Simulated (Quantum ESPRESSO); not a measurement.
# BAs (F-43m): potentials for phonons, part 2 of 3

Wanted: the same phonon run on BAs (F-43m) at several levels.

Quantum ESPRESSO 7.5; DFT LDA, scalar-relativistic, plane waves, GBRV ultrasoft pseudopotentials.

So far. Step 2 (A probe with smearing): A gap of 1.2 eV opens on this mesh, so the crystal is taken as an insulator; the start stands at -2.5 GPa. Step 4 (Self-consistent run for the response): The cell stands at 0.042 GPa, close enough for phonons. The relaxed cell has a = 4.748 Å (conventional setting).

**5. Linear response at Γ**

At q = 0 one unit cell holds all displacements; symmetry groups them into irreducible representations that are solved one by one. The response to a field gives ε∞ and the Born charges, which polar modes need.

The input, ph.in:

```
phonons
&INPUTPH
  prefix = 'x'
  outdir = './tmp'
  fildyn = 'g.dyn'
  tr2_ph = 1.0d-18
  epsil  = .true.
/
0.000000000000 0.000000000000 0.000000000000
```

Run with:

```bash
$ OMP_NUM_THREADS=1 mpirun -n 4 ph.x -nk 4 -in ph.in > ph.out
```

The log of the run:

```text
[banners, grids, parts of the stress and lines that vanish by symmetry left out]
[banner, memory and clock lines left out]
Program PHONON v.7.5

     ./tmp/x.save/

     IMPORTANT: XC functional enforced from input :
     Exchange-correlation= PZ
                           (   1   1   0   0   0   0   0)
     Any further DFT definition will be discarded
     Please, verify this is what you really want

     G-vector sticks info

     Reading collected, re-writing distributed wavefunctions in ./tmp/

     Number and degeneracy of irreps per q-point
       N         xq(1)         xq(2)         xq(3)   N irreps
       1   0.000000000   0.000000000   0.000000000       2
        3   3

     Calculation of q =    0.0000000   0.0000000   0.0000000

     phonons

     bravais-lattice index     =            0
     lattice parameter (alat)  =       6.3439  a.u.
     unit-cell volume          =     180.5313 (a.u.)^3
     number of atoms/cell      =            2
     number of atomic types    =            2
     kinetic-energy cut-off    =      40.0000  Ry
     charge density cut-off    =     240.0000  Ry
     convergence threshold     =      1.0E-18
     beta                      =       0.7000
     number of iterations used =            4
     Exchange-correlation= PZ
                           (   1   1   0   0   0   0   0)

     celldm(1)=    6.34389  celldm(2)=    0.00000  celldm(3)=    0.00000
     celldm(4)=    0.00000  celldm(5)=    0.00000  celldm(6)=    0.00000

     crystal axes: (cart. coord. in units of alat)
               a(1) = (  0.0000  0.7071  0.7071 )
               a(2) = (  0.7071  0.0000  0.7071 )
               a(3) = (  0.7071  0.7071  0.0000 )

     reciprocal axes: (cart. coord. in units 2 pi/alat)
               b(1) = ( -0.7071  0.7071  0.7071 )
               b(2) = (  0.7071 -0.7071  0.7071 )
               b(3) = (  0.7071  0.7071 -0.7071 )

     Atoms inside the unit cell:

     Cartesian axes

     site n.  atom      mass           positions (alat units)
        1  B      10.8100   tau(    1) = (    0.00000    0.00000    0.00000  )
        2  As     74.9216   tau(    2) = (    0.35355    0.35355    0.35355  )

     Computing dynamical matrix for
                    q = (   0.0000000   0.0000000   0.0000000 )

     25 Sym.Ops. (with q -> -q+G )

     G cutoff =  244.6601  (  11311 G-vectors)     FFT grid: ( 32, 32, 32)
     G cutoff =  163.1068  (   6183 G-vectors)  smooth grid: ( 25, 25, 25)
     number of k points=    29
                       cart. coord. in units 2pi/alat
        k(    1) = (   0.0000000   0.0000000   0.0000000), wk =   0.0039062
        k(    2) = (   0.0883883   0.0883883  -0.0883883), wk =   0.0312500
        k(    3) = (   0.1767767   0.1767767  -0.1767767), wk =   0.0312500
        [... further k-points left out ...]

     PseudoPot. # 1 for B  read from file:
     ./pseudo/B.upf
     Pseudo is Ultrasoft + core correction, Zval =  3.0
     Using radial grid of  781 points,  4 beta functions with:
                l(1) =   0
                l(2) =   0
                l(3) =   1
                l(4) =   1
     Q(r) pseudized with  8 coefficients,  rinner =    1.100   1.100   1.100

     PseudoPot. # 2 for As read from file:
     ./pseudo/As.upf
     Pseudo is Ultrasoft + core correction, Zval =  5.0
     Using radial grid of  875 points,  6 beta functions with:
                l(1) =   0
                l(2) =   0
                l(3) =   1
                l(4) =   1
                l(5) =   2
                l(6) =   2
     Q(r) pseudized with  8 coefficients,  rinner =    1.300   1.300   1.300
                                                       1.300   1.300

     Mode symmetry, T_d (-43m)  point group:

     Electric field:
     Dielectric constant
     Born effective charges as d Force / d E

     Atomic displacements:
     There are    2 irreducible representations

     Representation     1      3 modes -  To be done

     Representation     2      3 modes -  To be done

     Alpha used in Ewald sum =   2.5000

     Electric Fields Calculation

      iter #   1   av.it.:   6.8
      thresh= 1.000E-02 alpha_mix =  0.700 |ddv_scf|^2 =  1.531E-07

      iter #   2   av.it.:  13.2
      thresh= 3.913E-05 alpha_mix =  0.700 |ddv_scf|^2 =  2.074E-09

      iter #   3   av.it.:  13.3
      thresh= 4.554E-06 alpha_mix =  0.700 |ddv_scf|^2 =  9.260E-11

      iter #   4   av.it.:  13.7
      thresh= 9.623E-07 alpha_mix =  0.700 |ddv_scf|^2 =  3.186E-13

      iter #   5   av.it.:  12.7
      thresh= 5.644E-08 alpha_mix =  0.700 |ddv_scf|^2 =  1.333E-14

      iter #   6   av.it.:  12.9
      thresh= 1.155E-08 alpha_mix =  0.700 |ddv_scf|^2 =  2.472E-17

      iter #   7   av.it.:  13.3
      thresh= 4.972E-10 alpha_mix =  0.700 |ddv_scf|^2 =  3.188E-19

     End of electric fields calculation

          Dielectric constant in cartesian axis

          (      10.084738732       0.000000000      -0.000000000 )
          (       0.000000000      10.084738732      -0.000000000 )
          (       0.000000000       0.000000000      10.084738732 )

          Effective charges (d Force / dE) in cartesian axis without acoustic sum rule applied (asr)

           atom    1  B     Mean Z*:       -0.56950
      Ex  (       -0.56950       -0.00000        0.00000 )
      Ey  (       -0.00000       -0.56950        0.00000 )
      Ez  (        0.00000        0.00000       -0.56950 )
           atom    2  As    Mean Z*:        0.48361
      Ex  (        0.48361        0.00000        0.00000 )
      Ey  (        0.00000        0.48361        0.00000 )
      Ez  (        0.00000        0.00000        0.48361 )

          Effective charges Sum: Mean:       -0.08589
             -0.08589        0.00000        0.00000
              0.00000       -0.08589        0.00000
              0.00000        0.00000       -0.08589

          Effective charges (d Force / dE) in cartesian axis with asr applied:
           atom    1  B     Mean Z*:       -0.52655
      E*x (       -0.52655       -0.00000       -0.00000 )
      E*y (       -0.00000       -0.52655       -0.00000 )
      E*z (       -0.00000       -0.00000       -0.52655 )
           atom    2  As    Mean Z*:        0.52655
      E*x (        0.52655        0.00000        0.00000 )
      E*y (        0.00000        0.52655        0.00000 )
      E*z (        0.00000        0.00000        0.52655 )

     Representation #   1 modes #   1   2   3

     Self-consistent Calculation

      iter #   1   av.it.:   6.8
      thresh= 1.000E-02 alpha_mix =  0.700 |ddv_scf|^2 =  9.894E-08

      iter #   2   av.it.:  13.1
      thresh= 3.145E-05 alpha_mix =  0.700 |ddv_scf|^2 =  6.767E-09

      iter #   3   av.it.:  13.3
      thresh= 8.226E-06 alpha_mix =  0.700 |ddv_scf|^2 =  1.441E-11

      iter #   4   av.it.:  13.3
      thresh= 3.796E-07 alpha_mix =  0.700 |ddv_scf|^2 =  5.638E-13

      iter #   5   av.it.:  13.7
      thresh= 7.508E-08 alpha_mix =  0.700 |ddv_scf|^2 =  1.517E-15

      iter #   6   av.it.:  13.7
      thresh= 3.895E-09 alpha_mix =  0.700 |ddv_scf|^2 =  1.182E-17

      iter #   7   av.it.:  13.0
      thresh= 3.438E-10 alpha_mix =  0.700 |ddv_scf|^2 =  6.509E-19

     End of self-consistent calculation

     Convergence has been achieved

     Representation #   2 modes #   4   5   6

     Self-consistent Calculation

      iter #   1   av.it.:   5.9
      thresh= 1.000E-02 alpha_mix =  0.700 |ddv_scf|^2 =  5.520E-08

      iter #   2   av.it.:  13.2
      thresh= 2.349E-05 alpha_mix =  0.700 |ddv_scf|^2 =  9.246E-10

      iter #   3   av.it.:  13.0
      thresh= 3.041E-06 alpha_mix =  0.700 |ddv_scf|^2 =  7.021E-11

      iter #   4   av.it.:  12.6
      thresh= 8.379E-07 alpha_mix =  0.700 |ddv_scf|^2 =  1.534E-13

      iter #   5   av.it.:  13.4
      thresh= 3.917E-08 alpha_mix =  0.700 |ddv_scf|^2 =  3.183E-15

      iter #   6   av.it.:  13.9
      thresh= 5.642E-09 alpha_mix =  0.700 |ddv_scf|^2 =  1.687E-17

      iter #   7   av.it.:  13.1
      thresh= 4.107E-10 alpha_mix =  0.700 |ddv_scf|^2 =  9.179E-19

     End of self-consistent calculation

     Convergence has been achieved

     Number of q in the star =    1
     List of q in the star:
          1   0.000000000   0.000000000   0.000000000

          Dielectric constant in cartesian axis

          (      10.084738732       0.000000000      -0.000000000 )
          (       0.000000000      10.084738732      -0.000000000 )
          (       0.000000000       0.000000000      10.084738732 )

          Effective charges (d Force / dE) in cartesian axis without acoustic sum rule applied (asr)

           atom    1  B     Mean Z*:       -0.56950
      Ex  (       -0.56950       -0.00000        0.00000 )
      Ey  (       -0.00000       -0.56950        0.00000 )
      Ez  (        0.00000        0.00000       -0.56950 )
           atom    2  As    Mean Z*:        0.48361
      Ex  (        0.48361        0.00000        0.00000 )
      Ey  (        0.00000        0.48361        0.00000 )
      Ez  (        0.00000        0.00000        0.48361 )

          Effective charges Sum: Mean:       -0.08589
             -0.08589        0.00000        0.00000
              0.00000       -0.08589        0.00000
              0.00000        0.00000       -0.08589

          Effective charges (d Force / dE) in cartesian axis with asr applied:
           atom    1  B     Mean Z*:       -0.52655
      E*x (       -0.52655       -0.00000       -0.00000 )
      E*y (       -0.00000       -0.52655       -0.00000 )
      E*z (       -0.00000       -0.00000       -0.52655 )
           atom    2  As    Mean Z*:        0.52655
      E*x (        0.52655        0.00000        0.00000 )
      E*y (        0.00000        0.52655        0.00000 )
      E*z (        0.00000        0.00000        0.52655 )

     Diagonalizing the dynamical matrix

     q = (    0.000000000   0.000000000   0.000000000 )

 **************************************************************************
     freq (    1) =      -0.248279 [THz] =      -8.281694 [cm-1]
     freq (    2) =      -0.248279 [THz] =      -8.281694 [cm-1]
     freq (    3) =      -0.248279 [THz] =      -8.281694 [cm-1]
     freq (    4) =      21.055165 [THz] =     702.324715 [cm-1]
     freq (    5) =      21.055165 [THz] =     702.324715 [cm-1]
     freq (    6) =      21.055165 [THz] =     702.324715 [cm-1]
 **************************************************************************

     Mode symmetry, T_d (-43m)  point group:

     freq (   1-   3) =         -8.3  [cm-1]   --> T_2  G_15 P_4   I+R
     freq (   4-   6) =        702.3  [cm-1]   --> T_2  G_15 P_4   I+R
```

Wall time 12 s (4 MPI ranks of Arm Neoverse V2, shared host).

This step gave:

- miss of the charge sum rule: 0.08589 e
- largest acoustic frequency at the zone centre before the sum rule: -8.28 cm⁻¹
- highest optical zone-centre mode (no LO-TO term): 702.3 cm⁻¹
- lowest optical zone-centre mode: 702.3 cm⁻¹
- mean high-frequency dielectric constant: 10.08
- largest Born charge in size (third of the trace): 0.5695 e

Born charge (rows field, columns displacement), before the sum rule (e), principal values of the symmetric part by kind of site:

| atom | atoms with these values | low | middle | high | mean |
| --- | --- | --- | --- | --- | --- |
| B1 | 1 | -0.5695 | -0.5695 | -0.5695 | -0.5695 |
| As2 | 1 | 0.4836 | 0.4836 | 0.4836 | 0.4836 |

In full for B1:

```
-0.5695  0.0000  0.0000
 0.0000 -0.5695  0.0000
 0.0000  0.0000 -0.5695
```

High-frequency dielectric tensor:

```
10.08  0.00  0.00
 0.00 10.08  0.00
 0.00  0.00 10.08
```

The acoustic modes at Γ come out as far as 8.3 cm⁻¹ from zero, where they should vanish, a small numerical error; the Born charges miss their sum rule by 0.086 e, too much: mesh or cutoff is short for the field response.

**6. Zone-centre analysis**

A rigid shift of the crystal must cost nothing, but grids and finite bases break this; the acoustic sum rule is imposed before the matrix is diagonalised again. With Born charges the intensities follow, and the static dielectric tensor.

The input, dynmat.in:

```
&INPUT
  fildyn = 'g.dyn'
  asr    = 'simple'
  fileig = 'dynmat.eig'
  lperm  = .true.
/
```

Run with:

```bash
$ dynmat.x -in dynmat.in > dynmat.out
```

The log of the run:

```text
[banner, memory and clock lines left out]
Program DYNMAT v.7.5

     Reading Dynamical Matrix from file g.dyn
     ...Force constants read
     ...epsilon and Z* read
     A direction for q was not specified:TO-LO splitting will be absent

     Polarizability (A^3 units)
     multiply by 0.248247 for Clausius-Mossotti correction
        19.340093    0.000000    0.000000
         0.000000   19.340093    0.000000
        -0.000000   -0.000000   19.340093

     IR activities are in (D/A)^2/amu units

# mode   [cm-1]    [THz]      IR
    1     -0.00   -0.0000    0.0000
    2      0.00    0.0000    0.0000
    3      0.00    0.0000    0.0000
    4    702.41   21.0577    0.6771
    5    702.41   21.0577    0.6771
    6    702.41   21.0577    0.6771

Electronic dielectric permittivity tensor (relative, adimensional)
        10.084739    0.000000    0.000000
         0.000000   10.084739    0.000000
        -0.000000   -0.000000   10.084739

 ... with zone-center polar mode contributions
        10.194155   -0.000000   -0.000000
        -0.000000   10.194155    0.000000
        -0.000000    0.000000   10.194155
```

Wall time 0.45 s (1 thread).

This step gave:

```
highest optical zone-centre mode (no LO-TO term) : 702.4 cm⁻¹
lowest optical zone-centre mode                  : 702.4 cm⁻¹
mean static dielectric constant                  : 10.19
```

Unit eigenvectors of the mass-weighted matrix after the sum rule; no LO-TO term. The modes at Γ (shares of kinetic energy by element, %):

| mode | frequency (cm⁻¹) | symmetry | B % | As % |
| --- | --- | --- | --- | --- |
| 1 | 0.0 | acoustic | 13 | 87 |
| 2 | 0.0 | acoustic | 13 | 87 |
| 3 | 0.0 | acoustic | 13 | 87 |
| 4 | 702.4 | T2 | 87 | 13 |
| 5 | 702.4 | T2 | 87 | 13 |
| 6 | 702.4 | T2 | 87 | 13 |

Displacements in mode 6 (702.4 cm⁻¹), the largest set to 1:
```
B1   0.00  0.00  1.00
As2  0.00  0.00 -0.14
```

Degenerate modes summed, no LO-TO term. Lines of the infrared spectrum (strongest = 100):

| position (cm⁻¹) | lines merged | label | IR intensity, relative |
| --- | --- | --- | --- |
| 702 | 3 | T2 | 100 |

Static dielectric tensor (ions relaxed, fixed cell):

```
10.19  0.00  0.00
 0.00 10.19  0.00
 0.00  0.00 10.19
```

The rule moves no optical mode by more than 0.1 cm⁻¹.

**7. The LO-TO splitting (1 0 0)**

A longitudinal polar mode sets up a macroscopic field that stiffens it; the term hangs on the direction from which q goes to zero.

The input, dynmat.in:

```
&INPUT
  fildyn = 'g.dyn'
  asr    = 'simple'
  fileig = 'dynmat.eig'
  q(1)   = 1.0
  q(2)   = 0.0
  q(3)   = 0.0
/
```

Run with:

```bash
$ dynmat.x -in dynmat.in > dynmat.out
```

The log of the run:

```text
[banner, memory and clock lines left out]
Program DYNMAT v.7.5

     Reading Dynamical Matrix from file g.dyn
     ...Force constants read
     ...epsilon and Z* read

     Polarizability (A^3 units)
     multiply by 0.248247 for Clausius-Mossotti correction
        19.340093    0.000000    0.000000
         0.000000   19.340093    0.000000
        -0.000000   -0.000000   19.340093

     IR activities are in (D/A)^2/amu units

# mode   [cm-1]    [THz]      IR
    1     -0.00   -0.0000    0.0000
    2      0.00    0.0000    0.0000
    3      0.00    0.0000    0.0000
    4    702.41   21.0577    0.6771
    5    702.41   21.0577    0.6771
    6    706.21   21.1716    0.6771
```

Elapsed: 0.45 s, on 1 thread.

Numbers from this step:

| Item | Value |
| --- | --- |
| highest mode moved by the LO-TO term | 706.2 cm⁻¹ |

Zone-centre frequencies as printed; negative means imaginary. Modes:

| mode | frequency (cm⁻¹) |
| --- | --- |
| 1 | 0 |
| 2 | 0 |
| 3 | 0 |
| 4 | 702.4 |
| 5 | 702.4 |
| 6 | 706.2 |

The field moves one mode, from 702 to 706 cm⁻¹; the others stay.

**8. Relaxing the cell and atoms, LDA, PseudoDojo NC**

Each level has its own equilibrium cell, and frequencies belong to that cell.

The potential files change with the level, under the same file names as before.

This step: DFT LDA, scalar-relativistic, plane waves, PseudoDojo norm-conserving pseudopotentials (Quantum ESPRESSO 7.5).

The input, relax.in:

```
&CONTROL
  calculation   = 'vc-relax'
  prefix        = 'x'
  outdir        = './tmp'
  pseudo_dir    = './pseudo'
  tprnfor       = .true.
  tstress       = .true.
  forc_conv_thr = 2.0d-05
  etot_conv_thr = 1.0d-07
  nstep         = 40
/
&SYSTEM
  ibrav       = 0
  nat         = 2
  ntyp        = 2
  ecutwfc     = 96
  occupations = 'fixed'
  nbnd        = 11
/
&ELECTRONS
  conv_thr         = 1.0d-11
  mixing_beta      = 0.7
  electron_maxstep = 100
/
&IONS
/
&CELL
  press_conv_thr = 0.2
/
ATOMIC_SPECIES
 B      10.8100  B.upf
 As     74.9216  As.upf
CELL_PARAMETERS angstrom
     0.000000000    2.373788357    2.373788357
     2.373788357    0.000000000    2.373788357
     2.373788357    2.373788357    0.000000000
ATOMIC_POSITIONS crystal
 B      0.000000000   0.000000000   0.000000000
 As     0.250000000   0.250000000   0.250000000
K_POINTS automatic
 8 8 8 0 0 0
```

Run with:

```bash
$ OMP_NUM_THREADS=1 mpirun -n 4 pw.x -nk 4 -in relax.in > relax.out
```

The log of the run:

```text
[banners, grids, parts of the stress and lines that vanish by symmetry left out]
[banner, memory and clock lines left out]
Program PWSCF v.7.5

[...]
kinetic-energy cutoff     =      96.0000  Ry
     charge density cutoff     =     384.0000  Ry
     scf convergence threshold =      1.0E-11
[...]
energy convergence thresh.=      1.0E-07
     force convergence thresh. =      2.0E-05
     press convergence thresh. =      2.0E-01
     Exchange-correlation= SLA  PW   NOGX NOGC
                           (   1   4   0   0   0   0   0)
[...]
24 Sym. Ops. (no inversion) found
[...]
number of k points=    29
[...]
End of self-consistent calculation
[...]
highest occupied, lowest unoccupied level (ev):    11.3613   12.5011
!    total energy              =    -217.87074248 Ry
[...]
convergence has been achieved in   9 iterations
[...]
kinetic-energy cutoff     =      96.0000  Ry
     charge density cutoff     =     384.0000  Ry
     scf convergence threshold =      1.0E-13
[...]
press convergence thresh. =      2.0E-01
     Exchange-correlation= SLA  PW   NOGX NOGC
                           (   1   4   0   0   0   0   0)
[...]
24 Sym. Ops. (no inversion) found
[...]
number of k points=    29
[...]
End of self-consistent calculation
[...]
highest occupied, lowest unoccupied level (ev):    11.5253   12.6570
!    total energy              =    -217.87082806 Ry
[...]
convergence has been achieved in  12 iterations
[...]
atom    1 type  1   force =    -0.00000000    0.00000000    0.00000000
     atom    2 type  2   force =     0.00000000    0.00000000    0.00000000
     Total force =     0.000000     Total SCF correction =     0.000000
[...]
total   stress  (Ry/bohr**3)                   (kbar)     P=       -0.00
[...]
XML data file, charge density, pseudopotentials, collected wavefunctions
```

Run time: 15 s. Hardware: 4 MPI ranks; 59 s of CPU time.

The steps of the relaxation:

| step | energy less that of the first step (eV) | largest force (eV/Å) | pressure (GPa) | volume (Å³) |
| --- | --- | --- | --- | --- |
| 1 | 0.0000 | 0.0000 | -1.44 | 26.75 |
| 2 | -0.0011 | 0.0000 | -0.39 | 26.56 |
| 3 | -0.0012 | 0.0000 | 0.01 | 26.49 |
| 4 | -0.0012 | 0.0000 | 0.00 | 26.49 |
| 5 | -0.0012 | 0.0000 | 0.00 | 26.49 |

| conventional cell, symmetrised | before | after | change |
| --- | --- | --- | --- |
| a (Å) | 4.748 | 4.732 | -0.3 % |
| b (Å) | 4.748 | 4.732 | -0.3 % |
| c (Å) | 4.748 | 4.732 | -0.3 % |
| volume (Å³/atom) | 13.38 | 13.24 | -1.0 % |

The relaxed structure:

```cif
data_structure
_symmetry_space_group_name_H-M 'P 1'
_symmetry_Int_Tables_number 1
_cell_length_a 3.3459
_cell_length_b 3.3459
_cell_length_c 3.3459
_cell_angle_alpha 60.000
_cell_angle_beta 60.000
_cell_angle_gamma 60.000
_cell_volume 26.49
loop_
_atom_site_label
_atom_site_type_symbol
_atom_site_fract_x
_atom_site_fract_y
_atom_site_fract_z
_atom_site_occupancy
B1 B 0.00000 0.00000 0.00000 1
As2 As 0.25000 0.25000 0.25000 1
```

Numbers from this step:

```
volume per atom   : 13.24 Å³
pressure          : 0 GPa
gap on the k-mesh : 1.132 eV
```

The volume changes by -1.0 % from the cell with which this run began.

[end of part 2 of 3]

[Host names and launcher messages were left out of these logs when they were recorded.]

[Logs are printed without paths, hosts, clocks, repeated set-up lines and the standing remarks that a program may print on its own settings, such as how far it seeks lower states.]

[Hosts, paths, dates, database ids (printed as entryN), source tags and the programs' standing remarks are cut or masked in the printed files.]
